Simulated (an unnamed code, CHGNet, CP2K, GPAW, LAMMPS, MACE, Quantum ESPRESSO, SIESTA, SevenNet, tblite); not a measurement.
**Glassy 69SiO2-19Al2O3-6SrO-6Li2O (mol %) (106 atoms): one structure in several programs**

Wanted: errors of other methods on glassy 69SiO2-19Al2O3-6SrO-6Li2O (mol %) (106 atoms). A plane-wave run serves as the reference.

Calculated with Quantum ESPRESSO 7.5; Kohn-Sham DFT, PBE, SSSP efficiency 1.3.0 pseudopotentials, plane waves.

## Step 1: The starting structure

The cell holds 106 atoms: 22 Si, 12 Al, 2 Sr, 4 Li and 66 O. Its edges and angles: a = 10.593 Å, b = 10.593 Å, c = 10.593 Å, α = 90.0°, β = 90.0°, γ = 90.0°. 106 atoms (22 Si, 12 Al, 2 Sr, 4 Li, 66 O) placed at random at 3.07 g/cm³, melted at 4000 K for 10 ps at fixed volume with the Morse and Coulomb pair potential with partial charges (Pedone, Malavasi, Menziani, Cormack and Segre, J. Phys. Chem. B 110, 11780 (2006)). Quenched from 4000 K to 300 K at 50 K/ps and fixed volume, held 5 ps.

## Step 2: The reference run

Input file pw.in:

```
&control
  calculation = 'scf'
  pseudo_dir = './pseudo'
  outdir = './tmp'
  disk_io = 'none'
  tprnfor = .true.
  tstress = .true.
/
&system
  ibrav = 0
  nat = 106
  ntyp = 5
  ecutwfc = 60
  ecutrho = 480
  nosym = .true.
  occupations = 'smearing'
  smearing = 'fd'
  degauss = 0.003675
/
&electrons
  conv_thr = 5.3e-07
  electron_maxstep = 100
  mixing_beta = 0.4
  mixing_mode = 'plain'
  diagonalization = 'david'
/
ATOMIC_SPECIES
Si 28.085 Si.upf
Al 26.982 Al.upf
Sr 87.620 Sr.upf
Li 6.940 Li.upf
O 15.999 O.upf
CELL_PARAMETERS angstrom
10.59320 0.00000 0.00000
0.00000 10.59320 0.00000
0.00000 0.00000 10.59320
ATOMIC_POSITIONS crystal
Si 0.74727 0.68179 0.16106
Si 0.13317 0.38035 0.42581
Si 0.36192 0.91756 0.71849
Si 0.75252 0.97896 0.52865
Si 0.53450 0.56813 0.61881
Si 0.62049 0.16968 0.25414
Si 0.27253 0.45919 0.85625
Si 0.84509 0.47558 0.99851
Si 0.43804 0.71130 0.93241
Si 0.87164 0.30778 0.23130
Si 0.47196 0.92515 0.45376
Si 0.89451 0.45648 0.56162
[... 90 atom lines left out ...]
O 0.49852 0.23702 0.18638
O 0.69879 0.64088 0.30104
O 0.38515 0.60480 0.59984
O 0.36551 0.58114 0.90232
K_POINTS gamma
```

Started as:

```console
$ OMP_NUM_THREADS=1 mpirun -np 4 pw.x -in pw.in > output.txt
```

Log:

```text
Program PWSCF
     gamma-point specific algorithms are used
     one sub-group per band group will be used
     scalapack distributed-memory algorithm (size of sub-group:  2*  2 procs)
     Parallelization info
     sticks:   dense  smooth     PW     G-vecs:    dense   smooth      PW
     Min        3821    1912    474               356026   125972   15726
     Max        3824    1916    476               356032   125976   15736
     Sum       15289    7653   1901              1424115   503895   62933
     bravais-lattice index     =            0
     lattice parameter (alat)  =      20.0182  a.u.
     unit-cell volume          =    8021.9161 (a.u.)^3
     number of atoms/cell      =          106
     number of atomic types    =            5
[... lines left out ...]
     scf convergence threshold =      5.3E-07
[... lines left out ...]
     number of k points=     1  Fermi-Dirac smearing, width (Ry)=  0.0037
[... lines left out ...]
     total energy              =   -3678.33028689 Ry
[... lines left out ...]
     total energy              =   -3684.17239974 Ry
[... lines left out ...]
     total energy              =   -3684.23720028 Ry
[... lines left out ...]
     c_bands:  1 eigenvalues not converged
[... lines left out ...]
     total energy              =   -3684.29376005 Ry
[... lines left out ...]
     total energy              =   -3684.29376066 Ry
[... lines left out ...]
   -14.3623 -14.2407 -14.1510 -14.1030 -14.0179 -13.9266 -13.9015 -13.8265
[...]
13.1031  13.1394  13.2057  13.2662  13.2783  13.3212  13.3349  13.4300
    13.4834  13.5643  13.6260  13.7014  13.7359  13.7640  13.8550  13.8677
    13.9436  14.0189  14.0470
     the Fermi energy is     6.9046 ev
!    total energy              =   -3684.29376114 Ry
     estimated scf accuracy    <       0.00000015 Ry
     smearing contrib. (-TS)   =      -0.00000000 Ry
     internal energy E=F+TS    =   -3684.29376114 Ry
     The total energy is F=E-TS. E is the sum of the following terms:
     one-electron contribution =    -944.09177130 Ry
     hartree contribution      =     800.82624817 Ry
     xc contribution           =    -722.65775017 Ry
     ewald contribution        =   -1775.44500736 Ry
     one-center paw contrib.   =   -1042.92548048 Ry
     convergence has been achieved in  11 iterations
     negative rho (up, down):  1.323E-01 0.000E+00
     Forces acting on atoms (cartesian axes, Ry/au):
     atom    1 type  1   force =     0.01764617    0.04587303   -0.03058380
     atom    2 type  1   force =     0.10521770    0.04357472    0.01306395
     atom    3 type  1   force =     0.02543717    0.03530158    0.04603091
[...]
atom  105 type  5   force =     0.04066485    0.00598331   -0.02627133
     atom  106 type  5   force =    -0.02237038   -0.05943959    0.02508420
     Total force =     0.951675     Total SCF correction =     0.000846
     Computing stress (Cartesian axis) and pressure
     negative rho (up, down):  1.323E-01 0.000E+00
          total   stress  (Ry/bohr**3)                   (kbar)     P=       70.86
   0.00041087   0.00014301   0.00015160           60.44       21.04       22.30
   0.00014301   0.00062870  -0.00014801           21.04       92.49      -21.77
   0.00015160  -0.00014801   0.00040557           22.30      -21.77       59.66
     Message from routine punch:
     Nothing written, as per user request (disk_io='none')
```

It took 4.2 min on 4 MPI ranks of Arm Neoverse V1, shared host; peak memory 4 GiB; 17 min of CPU time.

Banners, paths, timers and routine set-up lines are dropped from the logs unmarked, and long logs keep their key lines alone; longer cuts are marked.

Numbers from this run:

```
r.m.s. force component                           : 1.372 eV/Å
longest force                                    : 5.821 eV/Å
pressure                                         : 7.086 GPa
gap (highest filled to lowest empty level) : 3.29 eV
```

## Step 3: Local order

Pair distribution functions g(r), in bins of 0.2 Å:

```tsv
r (Å)	total	O-O	O-Si	O-Al	O-Li	O-Sr	Si-Si
1.40	0.04	0.00	0.15	0.00	0.00	0.00	0.00
1.60	2.79	0.00	10.23	1.06	0.00	0.00	0.00
1.80	1.16	0.00	0.54	7.09	0.51	0.00	0.00
2.00	0.30	0.00	0.00	0.91	3.56	0.00	0.00
2.20	0.11	0.00	0.00	0.24	1.53	0.00	0.00
2.40	0.40	0.61	0.00	0.32	1.26	2.34	0.00
2.60	1.43	3.29	0.00	0.27	0.26	3.17	0.00
2.80	1.31	2.41	0.25	0.23	1.58	0.90	0.24
3.00	1.02	1.45	0.40	0.20	0.39	1.18	2.60
3.20	1.11	0.83	0.91	0.99	0.52	1.01	2.29
3.40	1.00	0.68	1.16	0.98	1.38	0.62	0.53
3.60	0.86	0.54	1.27	1.11	0.96	0.81	0.60
3.80	0.94	0.52	1.47	1.11	1.24	0.74	1.35
4.00	1.15	0.65	1.77	1.72	1.23	0.44	1.12
4.20	1.21	0.71	1.83	1.63	1.12	1.21	1.53
4.40	1.01	0.98	0.99	1.36	1.11	0.36	1.20
4.60	0.96	1.18	0.60	1.13	0.84	1.54	0.74
4.80	1.03	1.39	0.74	0.67	0.86	1.71	1.27
5.00	0.94	1.27	0.68	0.50	0.35	1.57	1.01
5.20	1.03	1.46	0.76	0.70	1.12	0.67	0.65
```

Bonds by pair of elements; cutoffs follow the first minimum of g(r), held within bounds set by covalent radii, and pairs that aren't listed don't count as bonded (cutoffs were set anew for this text, so counts can differ from the run's own analysis):

```tsv
pair A-B	cutoff (Å)	bonds	mean length (Å)	spread (Å)	shortest (Å)	B about A	A about B
O-Si	2.08	88	1.62	0.049	1.48	1.33	4
O-Al	2.19	49	1.80	0.089	1.66	0.742	4.08
O-Li	2.58	17	2.12	0.167	1.87	0.258	4.25
O-Sr	3.05	14	2.65	0.182	2.46	0.212	7
```

The cutoff for O-Sr falls short of the minimum of g(r), so counts run low and odd coordinations can be artefacts.

How many atoms have how many bonded neighbours:

```tsv
element	mean	2	3	4	5	6	7
Al	4.08	0	0	11	1	0	0
Li	4.25	0	1	2	0	1	0
O	2.54	32	32	2	0	0	0
Si	4	0	0	22	0	0	0
Sr	7	0	0	0	0	0	2
```

Oxygen atoms by the number of network formers (Si, P, Ge, B, Al, As, Ga) bound to them:

```tsv
network formers bound to O	O atoms	per cent
0	0	0
1	1	1.5
2	59	89.4
3	6	9.1
```

Network units: each former by its oxygen neighbours and how many of them bridge to another former:

```tsv
former	O neighbours	bridging O	atoms
Si	4	3	1
Si	4	4	21
Al	4	4	11
Al	5	5	1
```

Rings of the network by King's shortest-path rule, up to 12 atoms, one path for each pair of neighbours; H, halogens, alkali and alkaline-earth atoms are left out, and the last column divides by all other atoms, bonded or not:

```tsv
ring size (atoms)	rings	per network atom
4	1	0.01
6	2	0.02
8	16	0.16
10	16	0.16
12	23	0.23
```

## Step 4: The ladder

The programs:
- CHGNet: machine-learned potential, published weights.
- CP2K 2026.2: Gaussian basis with GTH pseudopotentials and a plane-wave density; labels give functional, basis (MOLOPT sets; SR short-range, UZH the newer set with its own potentials), grid cutoff/relative cutoff and solver (OT: orbital transformation; TRS4, TC2, SIGN: linear-scaling purification with its sparsity filter), or its built-in tight binding.
- GPAW 26.7.0: PAW with atomic orbitals (LCAO), plane waves or a real-space grid of spacing h.
- MACE: machine-learned potential, published weights.
- Quantum ESPRESSO 7.5: plane waves; labels (QE) give functional, pseudopotential set and cutoffs of waves/density.
- SIESTA 5.4.2: numerical atomic orbitals, whose automatically made sets are far from complete, with PseudoDojo norm-conserving potentials that we converted to its format (checked against plane waves on the same files for H, C, O, Si, Ge and Ca alone); labels give functional, basis size, energy shift and mesh cutoff.
- SevenNet: machine-learned potential, published weights.
- tblite 0.8.0: extended tight binding, driven from Python.

All use the same cell and atoms; the electronic-structure runs use the same k-mesh, and an electronic temperature of 580 K (0.05 eV) where levels are smeared.

Differences are against the plane-wave reference, forces as r.m.s. over components; share is that over the reference's r.m.s. force, slope the least-squares factor from reference forces to these. Total energies of different programs have different zeros and aren't compared.

```tsv
run	Δ force, r.m.s. (meV/Å)	share (%)	slope	Δ pressure (GPa)	Δ gap (eV)	cores	CPU time	memory (GiB)
reference	-	-	-	-	-	4	17 min	4
CHGNet 0.3.0 potential	140	10.2	0.979	-0.653	-	1	-	-
CP2K PBE, DZVP-MOLOPT-SR, 1120/50 Ry, OT DIIS	98.5	7.18	0.992	-0.309	-0.133	4	-	-
CP2K PBE, DZVP-MOLOPT-SR, 280/50 Ry, OT DIIS (coarse)	155	11.3	0.987	-0.0233	-0.131	2	-	-
CP2K PBE, DZVP-MOLOPT-SR, 800/50 Ry, OT DIIS	98.6	7.18	0.992	-0.309	-0.133	4	-	-
CP2K PBE, SZV-MOLOPT-SR, 800/50 Ry, OT DIIS (coarse)	1037	75.6	1.353	23.4	-0.945	2	-	-
CP2K PBE, SZV-MOLOPT-SR, 800/50 Ry, TRS4 filter 1e-03, SCF 1e-04 (coarse)	1055	76.9	1.341	25.1	-	2	-	-
CP2K PBE, SZV-MOLOPT-SR, 800/50 Ry, TRS4 filter 1e-05, SCF 1e-06 (coarse)	1044	76.1	1.356	23.5	-	2	-	-
CP2K PBE, SZV-MOLOPT-SR, 800/50 Ry, TRS4 filter 1e-06, SCF 1e-06 (coarse)	1044	76.1	1.356	23.5	-	2	-	-
GPAW PBE, LCAO dzp, h 0.18 Å	312	22.8	1.133	-	-0.197	2	-	-
GPAW PBE, LCAO sz(dzp), h 0.18 Å (coarse)	1051	76.6	1.305	-	-0.827	1	-	-
GPAW PBE, grid h 0.2 Å	119	8.68	1.054	-	0.0387	2	-	-
MACE MP-0b2 small potential	101	7.36	0.967	-0.334	-	1	-	-
QE PBE, gbrv-1.5, 40/200 Ry	29.5	2.15	0.989	0.16	0.0147	2	6.3 min	1.5
SIESTA PBE, DZP, shift 0.01 Ry, mesh 500 Ry	297	21.7	1.102	4.05	-0.147	4	-	-
SIESTA PBE, SZ, shift 0.01 Ry, mesh 500 Ry (coarse)	1118	81.5	1.367	19.3	-0.912	1	-	-
SIESTA PBE, SZ, shift 0.02 Ry, mesh 500 Ry (coarse)	993	72.4	1.344	10.2	-0.989	1	-	-
SIESTA PBE, SZ, shift 0.02 Ry, mesh 500 Ry, orbital minimisation (coarse)	993	72.4	1.344	10.2	-	2	-	-
SIESTA PBE, SZP, shift 0.01 Ry, mesh 500 Ry (coarse)	592	43.1	1.266	8.76	-0.128	2	-	-
SevenNet 0 potential	74.1	5.40	0.987	-0.626	-	1	-	-
tblite GFN1-xTB	729	53.2	0.876	-10.8	-	1	-	-
```

Rows marked coarse were listed beforehand as settings not expected to be converged; some can still land near the reference.

CPU time is summed over cores on a shared host, where runs went side by side, so it is rough. Memory under MPI is the largest rank's times the ranks.

Runs without a result: CP2K GFN1-xTB, OT DIIS (not converged).

Mean charges by element (e), by run and scheme:

```tsv
run	scheme	Si	Al	Sr	Li	O
CP2K PBE, DZVP-MOLOPT-SR, 1120/50 Ry, OT DIIS	Mulliken	+0.79	+1.20	+1.27	+0.70	-0.56
CP2K PBE, DZVP-MOLOPT-SR, 1120/50 Ry, OT DIIS	Hirshfeld	+0.53	+0.50	+0.53	+0.21	-0.30
CP2K PBE, DZVP-MOLOPT-SR, 800/50 Ry, OT DIIS	Mulliken	+0.79	+1.20	+1.27	+0.70	-0.56
CP2K PBE, DZVP-MOLOPT-SR, 800/50 Ry, OT DIIS	Hirshfeld	+0.53	+0.50	+0.53	+0.21	-0.30
SIESTA PBE, DZP, shift 0.01 Ry, mesh 500 Ry	Hirshfeld	+0.43	+0.39	+0.48	+0.08	-0.23
tblite GFN1-xTB	Mulliken	+0.94	+1.12	-0.22	+1.06	-0.58
```

Within one program, basis, potentials and functional, energies share a zero. Each run against its twin at the usual cutoff or grid and solver:

```tsv
run	twin	Δ energy (meV/atom)	Δ force, r.m.s. (meV/Å)
CP2K PBE, DZVP-MOLOPT-SR, 1120/50 Ry, OT DIIS	DZVP-MOLOPT-SR, 800/50 Ry, OT DIIS	-0.007	5.24
CP2K PBE, DZVP-MOLOPT-SR, 280/50 Ry, OT DIIS	DZVP-MOLOPT-SR, 800/50 Ry, OT DIIS	-5.36	118
CP2K PBE, SZV-MOLOPT-SR, 800/50 Ry, TRS4 filter 1e-03, SCF 1e-04	SZV-MOLOPT-SR, 800/50 Ry, OT DIIS	62.5	90.3
CP2K PBE, SZV-MOLOPT-SR, 800/50 Ry, TRS4 filter 1e-05, SCF 1e-06	SZV-MOLOPT-SR, 800/50 Ry, OT DIIS	0.0634	10.3
CP2K PBE, SZV-MOLOPT-SR, 800/50 Ry, TRS4 filter 1e-06, SCF 1e-06	SZV-MOLOPT-SR, 800/50 Ry, OT DIIS	0.0538	10.3
SIESTA PBE, SZ, shift 0.02 Ry, mesh 500 Ry, orbital minimisation	SZ, shift 0.02 Ry, mesh 500 Ry	0	0.117
```

## Step 5: Summary of results

```json
{
 "reference r.m.s. force component": "1.37 eV/Å",
 "nearest in forces": "QE PBE, gbrv-1.5, 40/200 Ry, 2.1 %",
 "farthest in forces": "SIESTA PBE, SZ, shift 0.01 Ry, mesh 500 Ry (coarse), 81 %"
}
```

PBE on plane waves or a grid with other potentials, cutoffs or grids, coarse settings apart, differs from the reference by 2.1 % (QE PBE, gbrv-1.5, 40/200 Ry) to 8.7 % (GPAW PBE, grid h 0.2 Å) of the r.m.s. force; this holds the reference's own error, so differences of a few per cent don't tell which side is nearer the exact PBE result. The PBE runs in local orbitals, coarse settings apart, differ by 7.2 % (CP2K PBE, DZVP-MOLOPT-SR, 1120/50 Ry, OT DIIS) to 23 % (GPAW PBE, LCAO dzp, h 0.18 Å); basis, grid and potentials can all enter. Tight binding differs by 53 % (tblite GFN1-xTB); it is another model, with fitted parameters of its own, and the xTB methods hold dispersion. Machine-learned potentials differ by 5.4 % (SevenNet 0 potential) to 10 % (CHGNet 0.3.0 potential); they were trained on other programs' data. tblite GFN1-xTB needed 75 SCF steps. Runs with settings chosen to be coarse differ by 11 % (CP2K PBE, DZVP-MOLOPT-SR, 280/50 Ry, OT DIIS) to 81 % (SIESTA PBE, SZ, shift 0.01 Ry, mesh 500 Ry), their programs' other errors included. Of the electronic-structure runs, QE PBE, gbrv-1.5, 40/200 Ry comes nearest, at 2.1 % in 6.3 min against 17 min. SIESTA PBE, SZP, shift 0.01 Ry, mesh 500 Ry stiffens the forces by a factor of 1.27 while following their directions (correlation 0.966). At the same functional, gaps differ from the reference's 3.29 eV by between -0.99 and +0.04 eV. In pressure, CP2K PBE, SZV-MOLOPT-SR, 800/50 Ry, TRS4 filter 1e-03, SCF 1e-04 misses by +25.1 GPa, at the same functional. Charges hang on model, scheme and program or settings: among these rows the mean for Sr runs from -0.22 to +1.27 e, even in sign. With TRS4, tightening the sparsity filter from 1e-03 to 1e-06, and the SCF threshold with it, takes the force difference from the cubic solver from 90 to 10 meV/Å. In the reference: filled and empty levels are parted by 3.29 eV (on the run's k-points); a semilocal functional tends to put such gaps too low. In a disordered cell it changes from sample to sample, and tail or defect levels can set it. In the reference: for some of the pairs, g(r) has its first main peak near 2.7 Å (O-O), 1.6 Å (O-Si), 1.8 Å (O-Al), 2.0 Å (O-Li), 2.5 Å (O-Sr) and 3.0 Å (Si-Si). Periodic xTB results under one method name differ between programs and library versions. The potentials hold different valence shells: 552 electrons in the reference, 544 in GPAW; this bears on differences. The reference's pressure holds the uncorrected Pulay stress of its 60 Ry basis, so small pressure differences, and their order, may be the reference's own error. Machine-learned potentials mimic data converged in k, so the reference's own k-point error enters their differences. The quench rate of 50 K/ps is many orders above laboratory rates, so the cell is likely richer in defects and strain than a real sample. The network of bonds at the start is that of the classical potential that made the cell, and needn't be the one that DFT or experiment would give. The reference's stress is far from hydrostatic: its diagonal is 6.0, 9.2, 6.0 GPa, compression counted positive. The electronic-structure runs sample only Γ, in a cell whose shortest periodic width is 11 Å.

[Also dropped from logs without a mark: logging warnings of Python, and SIESTA's first energy breakdown and zero terms.]

[Logs are printed without paths, hosts, clocks, repeated set-up lines and the standing remarks that a program may print on its own settings, such as how far it seeks lower states.]

[Hosts, paths, dates, database ids (printed as entryN), source tags and the programs' standing remarks are cut or masked in the printed files.]
